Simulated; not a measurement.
## Bands by layer and vacuum level of trilayer CaHCl

Aim: the bands that angle-resolved photoemission would see on trilayer CaHCl, and the vacuum level.

Method: DFT, LDA, plane-wave PAW, default files, scalar-relativistic.

The database entry behind the starting cell differs from later determinations by our own check (c about 0.4 % long), so it need not match the best structure at ambient conditions.

## Step 1: Set-up

It takes space group P4/nmm (No. 129, tetragonal). The conventional cell has a = 3.851 Å, b = 3.851 Å, c = 6.861 Å, α = 90.00°, β = 90.00°, γ = 90.00°. Ca has 4 H at 2.17 Å and 5 Cl at 2.93 to 3.09 Å nearest. Cl has 4 H at 2.84 Å and 5 Ca at 2.93 to 3.09 Å nearest. Nearest to H lie 4 Ca at 2.17 Å. Farther neighbours and most contacts between anions are not listed.

## Step 2: The crystal that the slab is cut from

The crystal itself, as given and without relaxation, is the reference for what the surface changes.

input.yaml reads:

```yaml
crystal:
  lattice:
    - [3.851, 0.0, 0.0]
    - [0.0, 3.851, 0.0]
    - [0.0, 0.0, 6.861]
  atoms:
    - { symbol: Ca, position: [0.5, 0.0, 0.854] }
    - { symbol: Ca, position: [0.0, 0.5, 0.146] }
    - { symbol: Cl, position: [0.5, 0.0, 0.305] }
    - { symbol: Cl, position: [0.0, 0.5, 0.695] }
    - { symbol: H, position: [0.5, 0.5, 0.0] }
    - { symbol: H, position: [0.0, 0.0, 0.0] }
kpoints:
  mp_grid: { grid: [8, 8, 4] }
scf:
  occupations: { method: fermi_dirac, width: 0.02 }
  n_extra_bands: 12
hamiltonian:
  xc: lda
  pseudopotentials: { kind: paw }
output:
  forces: true
  stress: true
  efg: { contact_densities: true }
  dos:
    projected: true
    de: 0.05
    e_range: [-30, 12]
    nscf_kmesh: { grid: [10, 10, 6] }
```

Started as:

```sh
$ dft run input.yaml --threads 4 --pin off --max-ram 12288MiB --backend cpu --events-out ev --progress --plain --runs-dir out
```

Numbers of over 12 decimals in the logs are rounded to 6 here.

What it wrote:

```text
scf.n_extra_bands = 12 over 18 filled bands (N_el = 36.0): the run solves 30 bands
Engine: dft, x86_64-unknown-linux-gnu
Pseudopotentials: kind: paw
Pseudopotential: Ca, paw, valence charge 10, recommended cutoff 420 eV (normal), Ca.paw
Pseudopotential: Cl, paw, valence charge 7, recommended cutoff 420 eV (normal), Cl.paw
Pseudopotential: H, paw, valence charge 1, recommended cutoff 420 eV (normal), H.paw
Functional definition: SPW92
  exchange = slater_x
  correlation = pw_c
Crystal: 6 atoms, lattice volume = 101.750 Å³
Basis set: ecut = 420 eV, 1999 PW (Γ)
Bands: 30, of which v1, the nominal top of the filled ones, is band 18 counted from 1 (17 counted from 0)
Symmetry: 16 space group operations
Space group: P4/nmm (ITA 129), of the structure as read, at distance tolerance 4.7e-5 Å
k-points: 45 of 256
Non-local potential: Ca, projectors of the file, l = 0: 3, l = 1: 2, l = 2: 2
Non-local potential: Cl, projectors of the file, l = 0: 2, l = 1: 2, l = 2: 2
Non-local potential: H, projectors of the file, l = 0: 2, l = 1: 1
PAW form: soft (Blöchl's): semilocal exchange-correlation on the pseudo side does not see the compensation charge
PAW frozen core: Ca, regenerated for the run's functional, and the local potential with it (the file was generated under x = pbe(κ = 0.804, μ = 0.219515), c = pbe(β = 0.066725))
PAW frozen core: Cl, regenerated for the run's functional, and the local potential with it (the file was generated under x = pbe(κ = 0.804, μ = 0.219515), c = pbe(β = 0.066725))
PAW one-centre angular grid: Ca, 110 points (default); XC on 64 Gauss nodes
PAW one-centre angular grid: Cl, 110 points (default); XC on 64 Gauss nodes
PAW one-centre angular grid: H, 110 points (default); XC on 64 Gauss nodes
Initial density: superposition of atomic densities (neutral atoms: chi_scale 0, normalization atom), corrected by the library's trained network
Initial wavefunctions: pseudopotential atomic-orbital guess
Functional: x = slater, c = lda
SCF iter   1: F=—  HF=-5673.719807 eV  |F-HF|=—  |Δ(HF+E_count)|=         —  Δρ=8.29e-3  dr2=5.48e-2  ethr=1.77e-3  ⟨swp⟩=7.3  Hψ=7250  notcnv=0  defer=14
preconditioner: auto → none  [insulator: Δε(μ)=3.939 eV  Ē_g=16.619 eV  σ=0.020 eV  W_gap=1.00  n_scr=16 (ndim 8)  ℏωp=20.8 eV  f_vac=0.012  D(μ)=0.00/eV (n_scr^D=0)  ε∞_Penn≈2.6]
SCF iter   2: F=—  HF=-5673.701703 eV  |F-HF|=—  |Δ(HF+E_count)|=   1.81e-2  Δρ=3.39e-3  dr2=6.27e-3  ethr=1.52e-4  ⟨swp⟩=2.1  Hψ=2323  notcnv=0  defer=248
SCF iter   3: F=—  HF=-5673.699934 eV  |F-HF|=—  |Δ(HF+E_count)|=   1.77e-3  Δρ=7.05e-4  dr2=5.09e-4  ethr=1.74e-5  ⟨swp⟩=2.0  Hψ=1753  notcnv=0  defer=248
SCF iter   4: F=—  HF=-5673.699821 eV  |F-HF|=—  |Δ(HF+E_count)|=   1.14e-4  Δρ=2.45e-4  dr2=8.47e-5  ethr=1.41e-6  ⟨swp⟩=2.1  Hψ=1668  notcnv=0  defer=248
SCF iter   5: F=—  HF=-5673.699797 eV  |F-HF|=—  |Δ(HF+E_count)|=   2.33e-5  Δρ=7.80e-5  dr2=2.47e-6  ethr=2.35e-7  ⟨swp⟩=2.0  Hψ=1494  notcnv=0  defer=248
SCF iter   6: F=-5673.699797 eV  HF=-5673.699797 eV  |F-HF|=3.63e-8  |Δ(HF+E_count)|=   4.86e-7  Δρ=8.61e-6  dr2=6.81e-8  ethr=2.78e-10  ⟨swp⟩=8.2  Hψ=6667  notcnv=0
SCF 1 converged in 6 iterations: F = -5673.699797 eV  dr2 = 6.81e-8
  greatest PAW one-centre occupation: 0.996 electrons in one spin orbital (limit 2), on the Ca atom at site 1 (counted from 0), in its partial waves of l = 0
NSCF: frozen V_eff on 84 k-points
SCF converged after 6 iterations
Free energy (F): -5673.699797 eV
Harris-Foulkes:  -5673.699797 eV  (|F-HF|=3.63e-8)
Internal energy: -5673.699797 eV  (E = F + TS)
E sigma→0 (E₀):  -5673.699797 eV
Fermi energy:    6.667007 eV
--- Per-component energies (eV) ---
  E_band       = -315.733628
  E_kinetic    = 908.743872
  E_local      = -2062.161105  (includes V_loc(G=0)·N_el)
  E_nonlocal   = 196.996600
  E_hartree    = 690.111727
  E_xc         = -503.038959
  E_vxc        = -610.066034  (∫ρ·V_xc dr)
  E_paw        = -2883.909004  (= ΣΔE_a)
  E_vpaw       = -129.469964  (= ΣTr[D̂ρ^β])
  E_aug_tail   = -0.002281  (compensation charges beyond the density's cutoff)
  E_ewald      = -2021.387961
  E_core_change = 0.947315  (= ΣΔE_core)
  E_smearing   = -0.000000  (= −TS)
  E_closure    = -0.000000  (closes the sum)
  Σ components = -5673.699797   (vs F -5673.699797, Δ=0.00e0)
--- Forces (eV/Å), atoms counted from 1 ---
  atom   1  Ca    -0.00000000     0.00000000    -1.05963890
  atom   2  Ca     0.00000000     0.00000000     1.05963890
  atom   3  Cl    -0.00000000     0.00000000     0.17418071
  atom   4  Cl     0.00000000     0.00000000    -0.17418071
  atom   5  H      0.00000000     0.00000000    -0.00000000
  atom   6  H     -0.00000000     0.00000000     0.00000000
  max |Σ_I F_I| component: 2.17e-19 eV/Å
--- Stress (GPa, compression-positive) ---
       -1.782501       0.000000       0.000000
        0.000000      -1.782501      -0.000000
        0.000000      -0.000000       1.501767
  P = ⅓ Tr σ = -0.6877 GPa (-6.877 kbar)
--- PAW observables at the nuclei: V_zz in 10²¹ V/m², potentials from the cell's mean, atoms counted from 1 ---
  atom   1  Ca V_zz =    +2.446137   η = 0.0000   by run symmetry: allowed
            electrostatic potential = -2212.835175 V   contact ρ = 40967.925953 e/Å³
  atom   2  Ca V_zz =    +2.446137   η = 0.0000   by run symmetry: allowed
            electrostatic potential = -2212.835175 V   contact ρ = 40967.925953 e/Å³
  atom   3  Cl V_zz =    -1.355781   η = 0.0000   by run symmetry: allowed
            electrostatic potential = -1775.115390 V   contact ρ = 23905.077188 e/Å³
  atom   4  Cl V_zz =    -1.355781   η = 0.0000   by run symmetry: allowed
            electrostatic potential = -1775.115390 V   contact ρ = 23905.077188 e/Å³
  atom   5  H  V_zz =    -0.160230   η = 0.0000   by run symmetry: allowed
            electrostatic potential = -42.140511 V   contact ρ = 2.881962 e/Å³
  atom   6  H  V_zz =    -0.160230   η = 0.0000   by run symmetry: allowed
            electrostatic potential = -42.140511 V   contact ρ = 2.881962 e/Å³
--- Band table (eV; the first three rows and the last of 45) ---
  k-point 0: bands = [... 14 lower, 2.8786, 2.8786, 3.2476, 3.6547, 8.8816, 9.3730, 9.3730, 9.4718, ... 8 higher]
  k-point 1: bands = [... 14 lower, 2.9068, 2.9068, 3.2519, 4.2212, 8.7862, 9.3792, 9.4022, 9.4022, ... 8 higher]
  k-point 2: bands = [... 14 lower, 2.9310, 2.9310, 3.2561, 4.6329, 8.6996, 9.0595, 9.4323, 9.4323, ... 8 higher]
  k-point 44: bands = [... 14 lower, 2.1546, 2.1546, 3.6122, 3.6122, 9.8193, 9.8193, 10.8332, 10.8332, ... 8 higher]
```

The job ended after 4.3 s (4 threads of Intel Xeon Platinum 8488C (Sapphire Rapids), shared host; peak memory 0.52 GiB; 13 s of CPU time).

Numbers from this step:

| Item | Value |
| --- | --- |
| free energy | -5673.6998 eV |
| Fermi energy | 6.667 eV |
| symmetry operations | 16 |
| pressure | -0.6877 GPa |
| gap on the k-mesh | 4.067 eV |
| zero of energy | valence-band maximum |
| share of occupied states in no projected shell | 0.0177 of the occupied states in the window |

Maxima picked by a test of local sharpness, so broad peaks and shoulders can be missing; peaks within 0.45 eV of a curve's cut are left out. Valence peaks, by row:

```csv
photon energy (eV),binding energy (eV),height (% of the maximum within 13 eV),main shell,its share (%)
21.2,2.265,100,Cl 3p,94.61
21.2,0.8654,50.9,H 1s,53.3
60,19.77,33.51,Ca 3p,96.48
60,13.87,41.71,Cl 3s,97.33
60,2.265,100,Cl 3p,84.13
60,0.9154,65.08,H 1s,39.28
900,19.77,184,Ca 3p,99.23
900,13.87,78.35,Cl 3s,94.66
900,2.265,100,Cl 3p,98.06
900,0.4154,24.05,Cl 3p,91.51
1487,19.77,202.3,Ca 3p,98.95
1487,13.87,123.1,Cl 3s,96.08
1487,2.265,100,Cl 3p,97.49
1487,0.4154,24.6,Cl 3p,88.93
5950,19.77,141.1,Ca 3p,96.6
5950,13.87,293.1,Cl 3s,98.34
5950,2.265,58.76,Cl 3p,91.77
5950,0.4154,17.63,Cl 3p,68.64
```

Recipe: projected DOS times atomic cross section and asymmetry factor (linear light, 30° from the polarisation), occupied states only, Fermi edge at 300 K, a Lorentzian width of 0.05 eV growing by 0.08 eV per eV of binding energy, and a resolution of 0.35 eV. Curves are cut 10 eV under the photon energy, above any shell that the free atom's threshold puts out of reach, or at the lower edge of the window: 11.2 eV at 21.2 eV, 21.5 eV at 60 eV, 21.5 eV at 900 eV, 21.5 eV at 1486.7 eV and 21.5 eV at 5950 eV. Matrix elements of the solid and inelastic losses aren't modelled, nor non-dipole terms, which matter above 3 keV.

How the area divides among the shells (%):

```csv
shell,21.2 eV,60 eV,900 eV,1486.7 eV,5950 eV
Ca 4s,0.1,0.8,0.5,0.7,1.7
Ca 3p,0.0,22.4,59.8,56.1,34.2
Cl 3s,0.0,21.4,18.5,25.2,55.1
Cl 3p,80.2,38.2,21.0,17.9,8.9
H 1s,16.7,8.5,0.1,0.1,0.0
Ca 3d*,2.9,8.6,0.1,0.1,0.0
```

Cross sections used, in Mb an electron:

```csv
shell,21.2 eV,60 eV,900 eV,1486.7 eV,5950 eV
Ca 4s,0.084,0.036,4.6e-4,1.7e-4,6.9e-6
Ca 3p,-,0.17,0.0045,0.0011,1.5e-5
Cl 3s,-,0.20,0.0035,0.0012,4.5e-5
Cl 3p,2.7,0.18,0.0016,3.8e-4,4.0e-6
H 1s,1.9,0.092,1.6e-5,3.0e-6,2.7e-8
Ca 3d*,3.3,0.77,2.2e-4,3.2e-5,9.2e-8
```

(Continued in part 2 of 4.)

[Logs are printed without paths, hosts, clocks, repeated set-up lines and the standing remarks that a program may print on its own settings, such as how far it seeks lower states.]

[Hosts, paths, dates, database ids (printed as entryN), source tags and the programs' standing remarks are cut or masked in the printed files.]

[Maps of the electrostatic potential energy from the program leave out the sawtooth potential of an applied field or a dipole correction, so their vacuum need not be flat; work functions include it.]
